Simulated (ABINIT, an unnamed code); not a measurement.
# AlHO2 (Pnnm): Bethe-Salpeter spectra with ABINIT, part 2 of 3

Aim: follow the lowest exciton of AlHO2 (Pnnm) as the mesh is refined.

ABINIT 10.8.3 and the unnamed code; LDA and many-body steps on it, plane waves. Known limits of the many-body steps: not at the basis limit; coarse k mesh; bindings not settled in the k mesh.

So far. Step 5 (Excitons): The lowest state lies at 7.049 eV, 1.309 eV under the direct gap. Step 6 (Triplet (no exchange term)): The lowest triplet lies at 7.043 eV; without spin-orbit coupling triplets are dark, so no spectrum is read.

### Step 7. Beyond Tamm-Dancoff

Level of this step: Bethe-Salpeter equation on LDA with a scissors shift, plane waves, norm-conserving pseudopotentials (ABINIT).

run.abi

```
acell 3*1.0 Angstrom
rprim 
  4.186247000000 0.000000000000 0.000000000000
  0.000000000000 4.734166000000 0.000000000000
  0.000000000000 0.000000000000 2.862746000000
ntypat 3
znucl 13 1 8
natom 8
typat 1 1 2 2 3 3 3 3
xred 
  0.500000000000 0.500000000000 0.500000000000
  0.000000000000 -0.000000000000 0.000000000000
  0.500000000000 -0.000000000000 0.500000000000
  0.000000000000 0.500000000000 0.000000000000
  0.739083000000 0.145168000000 0.500000000000
  0.260917000000 0.854832000000 0.500000000000
  0.760917000000 0.645168000000 0.000000000000
  0.239083000000 0.354832000000 0.000000000000
pp_dirpath "pseudos"
pseudos "Al.upf, H.upf, O.upf"
ecut 36
ngkpt 2 2 4
nshiftk 1
shiftk 0 0 0
kptopt 1
chksymbreak 0
istwfk *1
occopt 1
irdwfk 1
optdriver 99
bs_calctype 1
mbpt_sciss 2.458 eV
bs_loband 9
nband 18
bs_exchange_term 1
bs_coulomb_term 11
bs_coupling 1
bs_algorithm 1
bs_freq_mesh 0 12 0.1 eV
zcut 0.15 eV
ecuteps 3.6
ecutwfn 18
inclvkb 2
irdscr 1
indata_prefix "in"
outdata_prefix "out"
tmpdata_prefix "tmp"
```

Command:

```bash
OMP_NUM_THREADS=1 mpirun -n 4 abinit run.abi > log
```

Numbers of over 12 decimals in the logs are rounded to 6 here.

Output:

```text
.Version 10.8.3 of ABINIT. v10.8.2 released Aug 2026.

 Symmetries : space group Pn n m (# 58); Bravais oP (primitive ortho.)
[... echo of the input left out ...]
== DATASET  1 ==================================================================
-   mpi_nproc: 4, omp_nthreads: 1 (-1 if OMP is not activated)

--- !DatasetInfo
iteration_state: {dtset: 1, }
dimensions: {natom: 8, nkpt: 12, mband: 18, nsppol: 1, nspinor: 1, nspden: 1, mpw: 1422, }
cutoff_energies: {ecut:  18.0, pawecutdg:  -1.0, }
electrons: {nelect:   3.20000000E+01, charge:   0.00000000E+00, occopt:   1.00000000E+00, tsmear:   1.00000000E-02, }

 Exciton: Calculation of dielectric properties by solving the Bethe-Salpeter equation
 in frequency domain and reciprocal space on a transitions basis set.
 Based on a program developed by L. Reining, V. Olevano, F. Sottile,
 S. Albrecht, and G. Onida. Incorporated in ABINIT by M. Giantomassi.

.Using double precision arithmetic ; gwpc =  8

[... cell and pseudopotentials left out ...]
--------------------------------------------------------------------------------

 ==== K-mesh for the wavefunctions ====
 Number of points in the irreducible wedge :    12
[... list of points left out ...]
 Together with  8 symmetry operations and time-reversal symmetry
 yields    16 points in the full Brillouin Zone.

 ==== Q-mesh for the screening function ====
 Number of points in the irreducible wedge :    12
[... list of points left out ...]
 Together with  8 symmetry operations and time-reversal symmetry
 yields    16 points in the full Brillouin Zone.

 vcoul_init : cutoff-mode = AUXILIARY_FUNCTION
 q-points for optical limit:   1
     1)      0.000010    0.000020    0.000030
 setmesh: FFT mesh size selected  =    30x   32x   24
[...]
q = (  0.000000  1.423844  0.000000) [r.l.u.]
 q = (  0.000000  0.000000  0.860997) [r.l.u.]
 q = (  1.259053  0.000000  0.000000) [r.l.u.]
 q = (  0.000000  1.423844  0.000000) [r.l.u.]
 q = (  0.000000  0.000000  0.860997) [r.l.u.]
 Number of electrons calculated from density =   31.9613; Expected =   32.0000
 average of density, n =  0.083479
 r_s =    1.4194
 omega_plasma =   27.8704 [eV]

. Writing resonant excitonic Hamiltonian on file out_BSR; file size=   0.00 [Gb].
. Writing coupling excitonic Hamiltonian on file out_BSC; file size=   0.00 [Gb].
. Direct diagonalization of the full excitonic Hamiltonian, Matrix size= 512
. Using LAPACK sequential version to solve FHv = ev with H positive definite.
 First excitonic eigenvalue:    7.07 [eV].
 Last  excitonic eigenvalue:   16.30 [eV].

 GW  direct gap       8.36  0.00 [eV]
 EXC direct gap       7.07  0.00 [eV]
 EXC binding energy   1.29  0.00 [eV]

 Excitonic eigenvalues up to the GW energy gap [eV]
257 (  7.07  0.00)
258 (  7.13  0.00)
259 (  7.69  0.00)
260 (  8.02  0.00)
261 (  8.10  0.00)

 Macroscopic dielectric function:
 omega [eV] <KS_RPA_nlf>  <GW_RPA_nlf>  <BSE>
   0.0000   1.7668   0.0000   1.6071   0.0000   1.7246   0.0000
   0.1000   1.7669   0.0003   1.6071   0.0001   1.7247   0.0002
   0.2000   1.7672   0.0006   1.6073   0.0003   1.7249   0.0005
[...]
0.8000   1.7731   0.0024   1.6099   0.0011   1.7297   0.0019
   0.9000   1.7748   0.0027   1.6107   0.0012   1.7311   0.0022

 Writing KS-RPA macroscopic dielectric function without local fields to file: out_RPA_NLF_MDF
 Writing GW-RPA macroscopic dielectric function without local fields to file: out_GW_NLF_MDF
 Writing EXC Macroscopic dielectric function to file: out_EXC_MDF

== END DATASET(S) ==============================================================
================================================================================

 -outvars: echo values of variables after computation  --------
           etotal      0.0000000000E+00
            nband          18
             nkpt          12
          spgroup          58
 [... the other variables as echoed above ...]

 Calculation completed.
```

This step gave:

```yaml
direct_gap_of_the_transition_levels: 8.358 eV
transitions_in_the_window: 256
lowest_state: 7.07 eV
binding_of_the_lowest_state_below_the_direct_gap: 1.288 eV
coulomb_term_of_one_mesh_cell: 1.370 eV
```

The binding is 0.94 times the screened Coulomb term of one mesh cell (1.37 eV), so it is not shown settled.

The lowest state lies at 7.070 eV, 1.288 eV under the direct gap.

### Step 8. Dielectric constant by perturbation theory

This step: unnamed code; DFT, LDA, linear response to an electric field, plane waves, PAW.

The response to a uniform field gives ε∞, a yardstick for the screening that GW builds on its mesh.

input.yaml

```yaml
crystal:
  lattice:
    - [4.186247, 0.0, 0.0]
    - [0.0, 4.734166, 0.0]
    - [0.0, 0.0, 2.862746]
  atoms:
    - { symbol: Al, position: [0.5, 0.5, 0.5] }
    - { symbol: Al, position: [0.0, 0.0, 0.0] }
    - { symbol: H, position: [0.5, 0.0, 0.5] }
    - { symbol: H, position: [0.0, 0.5, 0.0] }
    - { symbol: O, position: [0.739083, 0.145168, 0.5] }
    - { symbol: O, position: [0.260917, 0.854832, 0.5] }
    - { symbol: O, position: [0.760917, 0.645168, 0.0] }
    - { symbol: O, position: [0.239083, 0.354832, 0.0] }
kpoints:
  mp_grid: { grid: [6, 6, 8] }
hamiltonian:
  xc: lda
scf:
  occupations: { method: fixed }
dielectric: {}
```

Command:

```bash
dft run input.yaml --threads 4 --pin off --max-ram 5529MiB --backend cpu --events-out ev --progress --plain --runs-dir out
```

Output:

```text
Engine: dft, aarch64-unknown-linux-gnu
Pseudopotentials: kind: paw
Pseudopotential: Al, paw, valence charge 3, recommended cutoff 420 eV (normal), Al.paw
Pseudopotential: H, paw, valence charge 1, recommended cutoff 420 eV (normal), H.paw
Pseudopotential: O, paw, valence charge 6, recommended cutoff 420 eV (normal), O.paw
Functional definition: SPW92
  exchange = slater_x
  correlation = pw_c
[...]
site 4:
[...]
site 5:
[...]
site 6:
[...]
0.00000    0.00000   -1.67738
    site 7:
        -2.33397    0.07910    0.00000
         0.13013   -1.98184    0.00000
         0.00000    0.00000   -1.67738
  Z* charge neutrality: 3.880e-3 e pre-enforcement
  solved inside a basis spanned on kpoints, on 6×6×8 k-points, its susceptibility summed on 8×8×12: ε∞ is read to err by 8.9e-3, Z* by 1.1e-2 e (field_mesh: kpoints solves on kpoints); Z* is corrected for what the basis lacks
[key lines of the parts left out:]
SCF converged after 7 iterations
Free energy (F): -3287.330590 eV
Fermi energy:    6.405820 eV
```

Wall time 66 s (4 threads); peak memory 0.96 GiB.

The field response gives a mean ε∞ of 3.28, which the model screening below takes as its input.

### Step 9. Model screening

This step: ABINIT 10.8.3; Bethe-Salpeter equation on LDA with a scissors shift, plane waves, norm-conserving pseudopotentials.

Changes to run.abi since step 7:

```diff
@@ -32,9 +32,9 @@
 mbpt_sciss 2.458 eV
-bs_loband 9
-nband 18
+bs_loband 7
+nband 22
 bs_exchange_term 1
-bs_coulomb_term 11
-bs_coupling 1
-bs_algorithm 1
-bs_freq_mesh 0 12 0.1 eV
+bs_coulomb_term 21
+bs_coupling 0
+bs_algorithm 2
+bs_freq_mesh 0 14 0.1 eV
 zcut 0.15 eV
@@ -43,3 +43,6 @@
 inclvkb 2
-irdscr 1
+mdf_epsinf 3.27
+irdden 1
+bs_haydock_niter 300
+bs_haydock_tol -0.02 0
 indata_prefix "in"
```

Command:

```bash
OMP_NUM_THREADS=1 mpirun -n 4 abinit run.abi > log
```

Output:

```text
.Version 10.8.3 of ABINIT. v10.8.2 released Aug 2026.

 Symmetries : space group Pn n m (# 58); Bravais oP (primitive ortho.)
[... echo of the input left out ...]
== DATASET  1 ==================================================================
-   mpi_nproc: 4, omp_nthreads: 1 (-1 if OMP is not activated)

--- !DatasetInfo
iteration_state: {dtset: 1, }
dimensions: {natom: 8, nkpt: 12, mband: 22, nsppol: 1, nspinor: 1, nspden: 1, mpw: 1422, }
cutoff_energies: {ecut:  18.0, pawecutdg:  -1.0, }
[...]
0.1000   2.6016   0.0005   2.3044   0.0002   2.6001   0.0004
   0.2000   2.6021   0.0009   2.3046   0.0005   2.6005   0.0009
[...]
0.8000   2.6113   0.0037   2.3092   0.0018   2.6094   0.0036
   0.9000   2.6139   0.0042   2.3105   0.0021   2.6119   0.0040

== END DATASET(S) ==============================================================
================================================================================

 -outvars: echo values of variables after computation  --------
           etotal      0.0000000000E+00
            nband          22
             nkpt          12
          spgroup          58
 [... the other variables as echoed above ...]

 Calculation completed.
```

This step gave:

- direct gap of the transition levels: 8.358 eV
- transitions in the window: 960
- Coulomb term of one mesh cell: 1.290 eV

### Step 10. Empty states on the mesh, 4×4×4 mesh, 36 bands

This step: DFT, LDA, plane waves, norm-conserving pseudopotentials.

Changes to run.abi since step 9:

```diff
@@ -21,28 +21,15 @@
 ecut 36
-ngkpt 2 2 4
+ngkpt 4 4 4
 nshiftk 1
-shiftk 0 0 0
-kptopt 1
+shiftk 0.11 0.21 0.31
+kptopt 3
 chksymbreak 0
+iscf -2
+irdden 1
 istwfk *1
-occopt 1
-irdwfk 1
-optdriver 99
-bs_calctype 1
-mbpt_sciss 2.458 eV
-bs_loband 7
-nband 22
-bs_exchange_term 1
-bs_coulomb_term 21
-bs_coupling 0
-bs_algorithm 2
-bs_freq_mesh 0 14 0.1 eV
-zcut 0.15 eV
-ecuteps 3.6
-ecutwfn 18
-inclvkb 2
-mdf_epsinf 3.27
-irdden 1
-bs_haydock_niter 300
-bs_haydock_tol -0.02 0
+nband 36
+nbdbuf 4
+tolwfr 1e-09
+nstep 60
+prtvol 0
 indata_prefix "in"
```

Output:

```text
.Version 10.8.3 of ABINIT. v10.8.2 released Aug 2026.

 Symmetries : space group Pn n m (# 58); Bravais oP (primitive ortho.)
[... echo of the input left out ...]
== DATASET  1 ==================================================================
-   mpi_nproc: 4, omp_nthreads: 1 (-1 if OMP is not activated)

--- !DatasetInfo
iteration_state: {dtset: 1, }
dimensions: {natom: 8, nkpt: 64, mband: 36, nsppol: 1, nspinor: 1, nspden: 1, mpw: 3976, }
cutoff_energies: {ecut:  36.0, pawecutdg:  -1.0, }
[...]
0.39232    0.49695    0.50333    0.55584    0.60007    0.64681    0.68151    0.69337
   0.70125    0.72394    0.73696    0.76752    0.79569    0.83676    0.85305    0.86646
   0.90090    0.91940    1.03438    1.03801
 prteigrs : prtvol=0 or 1, do not print more k-points.

== END DATASET(S) ==============================================================
================================================================================

 -outvars: echo values of variables after computation  --------
            nband          36
             nkpt          64
          spgroup          58
 [... the other variables as echoed above ...]

 Calculation completed.
```

Numbers from this step:

```yaml
gap: 6.281 eV
k_of_the_valence_top: 0.0275, 0.0525, 0.0775
k_of_the_conduction_bottom: 0.0275, 0.0525, 0.0775
least_direct_gap: 6.281 eV
k_points_computed: 64
lowest_point_of_the_top_converged_band_above_the_valence_top: 17.85 eV
```

On this mesh the gap is 6.281 eV.

### Step 11. Denser, shifted k mesh (4×4×4)

This step: Bethe-Salpeter equation on LDA with a scissors shift, plane waves, norm-conserving pseudopotentials.

Changes to run.abi since step 10:

```diff
@@ -26,10 +26,23 @@
 chksymbreak 0
-iscf -2
+istwfk *1
+occopt 1
+irdwfk 1
+optdriver 99
+bs_calctype 1
+mbpt_sciss 2.458 eV
+bs_loband 7
+nband 22
+bs_exchange_term 1
+bs_coulomb_term 21
+bs_coupling 0
+bs_algorithm 2
+bs_freq_mesh 0 15 0.1 eV
+zcut 0.15 eV
+ecuteps 3
+ecutwfn 18
+inclvkb 2
+mdf_epsinf 3.27
 irdden 1
-istwfk *1
-nband 36
-nbdbuf 4
-tolwfr 1e-09
-nstep 60
-prtvol 0
+bs_haydock_niter 300
+bs_haydock_tol -0.02 0
 indata_prefix "in"
```

Output:

```text
.Version 10.8.3 of ABINIT. v10.8.2 released Aug 2026.

 Symmetries : space group Pn n m (# 58); Bravais oP (primitive ortho.)
[... echo of the input left out ...]
== DATASET  1 ==================================================================
-   mpi_nproc: 4, omp_nthreads: 1 (-1 if OMP is not activated)

--- !DatasetInfo
iteration_state: {dtset: 1, }
dimensions: {natom: 8, nkpt: 64, mband: 22, nsppol: 1, nspinor: 1, nspden: 1, mpw: 1416, }
cutoff_energies: {ecut:  18.0, pawecutdg:  -1.0, }
[...]
0.1000   2.5357   0.0004   2.2578   0.0002   2.5446   0.0004
   0.2000   2.5361   0.0008   2.2580   0.0004   2.5450   0.0008
[...]
0.8000   2.5440   0.0032   2.2622   0.0017   2.5530   0.0032
   0.9000   2.5463   0.0036   2.2634   0.0019   2.5553   0.0037

== END DATASET(S) ==============================================================
================================================================================

 -outvars: echo values of variables after computation  --------
           etotal      0.0000000000E+00
            nband          22
             nkpt          64
          spgroup          58
 [... the other variables as echoed above ...]

 Calculation completed.
```

This step gave:

```
direct gap of the transition levels : 8.739 eV
transitions in the window           : 3840
Coulomb term of one mesh cell       : 0.8129 eV
```

The ε₂ has structure finer than the step of the table below, so its rows give means over 0.5 eV, whole bins alone (the curve runs from 0 to 15 eV). Peaks (eV: height): BSE 8.00: 2.74, 8.60: 4.01, 9.40: 3.20, 10.70: 6.18; no electron-hole interaction 13.90: 5.41; Kohn-Sham, no shift 11.50: 5.42, 12.90: 5.32.

Mean over the three Cartesian directions of q; broadening 0.15 eV; transition window only. Limits: finite bands, cutoff and mesh; coarse k mesh; exciton not shown settled in the k mesh. Table of ε₂ by photon energy; means over each step:

| photon energy (eV) | BSE | no electron-hole interaction | Kohn-Sham, no shift |
| --- | --- | --- | --- |
| 0.5 | 0.00201 | 0.00104 | 0.00199 |
| 1.0 | 0.00408 | 0.00210 | 0.00405 |
| 1.5 | 0.00628 | 0.00320 | 0.00625 |
| 2.0 | 0.00868 | 0.00437 | 0.00866 |
| 2.5 | 0.0114 | 0.00563 | 0.0114 |
| 3.0 | 0.0145 | 0.00700 | 0.0147 |
| 3.5 | 0.0183 | 0.00855 | 0.0187 |
| 4.0 | 0.0230 | 0.0103 | 0.0239 |
| 4.5 | 0.0289 | 0.0124 | 0.0311 |
| 5.0 | 0.0370 | 0.0148 | 0.0427 |
| 5.5 | 0.0485 | 0.0178 | 0.0673 |
| 6.0 | 0.0664 | 0.0216 | 0.217 |
| 6.5 | 0.0981 | 0.0267 | 0.397 |
| 7.0 | 0.171 | 0.0341 | 0.663 |
| 7.5 | 0.538 | 0.0460 | 0.983 |
| 8.0 | 2.00 | 0.0729 | 1.19 |
| 8.5 | 2.82 | 0.253 | 1.24 |
| 9.0 | 3.06 | 0.388 | 1.27 |
| 9.5 | 2.87 | 0.709 | 2.52 |
| 10.0 | 2.69 | 1.01 | 3.17 |
| 10.5 | 4.76 | 1.19 | 4.06 |
| 11.0 | 5.29 | 1.22 | 4.68 |
| 11.5 | 4.33 | 1.31 | 5.31 |
| 12.0 | 3.92 | 2.65 | 4.63 |
| 12.5 | 3.20 | 3.20 | 4.43 |
| 13.0 | 2.81 | 4.14 | 5.01 |
| 13.5 | 2.58 | 4.74 | 3.60 |
| 14.0 | 2.67 | 5.32 | 3.00 |
| 14.5 | 2.58 | 4.54 | 2.35 |

### Step 12. Empty states on the mesh, 4×4×6 mesh, 36 bands

This step: DFT, LDA, plane waves, norm-conserving pseudopotentials.

Changes to run.abi since step 11:

```diff
@@ -21,3 +21,3 @@
 ecut 36
-ngkpt 4 4 4
+ngkpt 4 4 6
 nshiftk 1
@@ -26,23 +26,10 @@
 chksymbreak 0
+iscf -2
+irdden 1
 istwfk *1
-occopt 1
-irdwfk 1
-optdriver 99
-bs_calctype 1
-mbpt_sciss 2.458 eV
-bs_loband 7
-nband 22
-bs_exchange_term 1
-bs_coulomb_term 21
-bs_coupling 0
-bs_algorithm 2
-bs_freq_mesh 0 15 0.1 eV
-zcut 0.15 eV
-ecuteps 3
-ecutwfn 18
-inclvkb 2
-mdf_epsinf 3.27
-irdden 1
-bs_haydock_niter 300
-bs_haydock_tol -0.02 0
+nband 36
+nbdbuf 4
+tolwfr 1e-09
+nstep 60
+prtvol 0
 indata_prefix "in"
```

Output:

```text
.Version 10.8.3 of ABINIT. v10.8.2 released Aug 2026.

 Symmetries : space group Pn n m (# 58); Bravais oP (primitive ortho.)
[... echo of the input left out ...]
== DATASET  1 ==================================================================
-   mpi_nproc: 4, omp_nthreads: 1 (-1 if OMP is not activated)

--- !DatasetInfo
iteration_state: {dtset: 1, }
dimensions: {natom: 8, nkpt: 96, mband: 36, nsppol: 1, nspinor: 1, nspden: 1, mpw: 3973, }
cutoff_energies: {ecut:  36.0, pawecutdg:  -1.0, }
[...]
0.38697    0.49059    0.49886    0.55163    0.60222    0.64771    0.68263    0.69734
   0.70513    0.72454    0.73710    0.77054    0.80571    0.84147    0.85377    0.86484
   0.90196    0.91556    1.02103    1.03783
 prteigrs : prtvol=0 or 1, do not print more k-points.

== END DATASET(S) ==============================================================
================================================================================

 -outvars: echo values of variables after computation  --------
            nband          36
             nkpt          96
          spgroup          58
 [... the other variables as echoed above ...]

 Calculation completed.
```

Numbers from this step:

```yaml
gap: 6.118 eV
k_of_the_valence_top: 0.0275, 0.0525, 0.0517
k_of_the_conduction_bottom: 0.0275, 0.0525, 0.0517
least_direct_gap: 6.118 eV
k_points_computed: 96
lowest_point_of_the_top_converged_band_above_the_valence_top: 17.94 eV
```

On this mesh the gap is 6.118 eV.

### Step 13. Denser, shifted k mesh (4×4×6)

This step: Bethe-Salpeter equation on LDA with a scissors shift, plane waves, norm-conserving pseudopotentials.

Changes to run.abi since step 12:

```diff
@@ -26,10 +26,23 @@
 chksymbreak 0
-iscf -2
+istwfk *1
+occopt 1
+irdwfk 1
+optdriver 99
+bs_calctype 1
+mbpt_sciss 2.458 eV
+bs_loband 7
+nband 22
+bs_exchange_term 1
+bs_coulomb_term 21
+bs_coupling 0
+bs_algorithm 2
+bs_freq_mesh 0 15 0.1 eV
+zcut 0.15 eV
+ecuteps 3
+ecutwfn 18
+inclvkb 2
+mdf_epsinf 3.27
 irdden 1
-istwfk *1
-nband 36
-nbdbuf 4
-tolwfr 1e-09
-nstep 60
-prtvol 0
+bs_haydock_niter 300
+bs_haydock_tol -0.02 0
 indata_prefix "in"
```

Output:

```text
.Version 10.8.3 of ABINIT. v10.8.2 released Aug 2026.

 Symmetries : space group Pn n m (# 58); Bravais oP (primitive ortho.)
[... echo of the input left out ...]
== DATASET  1 ==================================================================
-   mpi_nproc: 4, omp_nthreads: 1 (-1 if OMP is not activated)

--- !DatasetInfo
iteration_state: {dtset: 1, }
dimensions: {natom: 8, nkpt: 96, mband: 22, nsppol: 1, nspinor: 1, nspden: 1, mpw: 1417, }
cutoff_energies: {ecut:  18.0, pawecutdg:  -1.0, }
[...]
0.1000   2.5447   0.0004   2.2645   0.0002   2.5561   0.0004
   0.2000   2.5451   0.0008   2.2648   0.0004   2.5565   0.0008
[...]
0.8000   2.5531   0.0033   2.2690   0.0017   2.5647   0.0033
   0.9000   2.5554   0.0037   2.2702   0.0019   2.5670   0.0037

== END DATASET(S) ==============================================================
================================================================================

 -outvars: echo values of variables after computation  --------
           etotal      0.0000000000E+00
            nband          22
             nkpt          96
          spgroup          58
 [... the other variables as echoed above ...]

 Calculation completed.
```

Numbers from this step:

```yaml
direct_gap_of_the_transition_levels: 8.577 eV
transitions_in_the_window: 5760
coulomb_term_of_one_mesh_cell: 0.7102 eV
```

[end of part 2 of 3]

[Paths, hosts, dates, memory and timing lines, banners, echoed tables and standing remarks are left out of the program output.]

[Logs are printed without paths, hosts, clocks, repeated set-up lines and the standing remarks that a program may print on its own settings, such as how far it seeks lower states.]

[Runs of the session that timed out or met a known fault of the program may be left out.]

[Hosts, paths, dates, database ids (printed as entryN), source tags and the programs' standing remarks are cut or masked in the printed files.]

[G0W0 gaps are taken among the corrected bands and points alone; a level outside them can change the order at an edge.]

[Where the unnamed code stands beside ABINIT at settings called matched, ABINIT's density can come from a denser mesh and the files from another edition; pairs whose starting gaps differed by over 0.03 eV were left out, so agreement reads better than it is.]
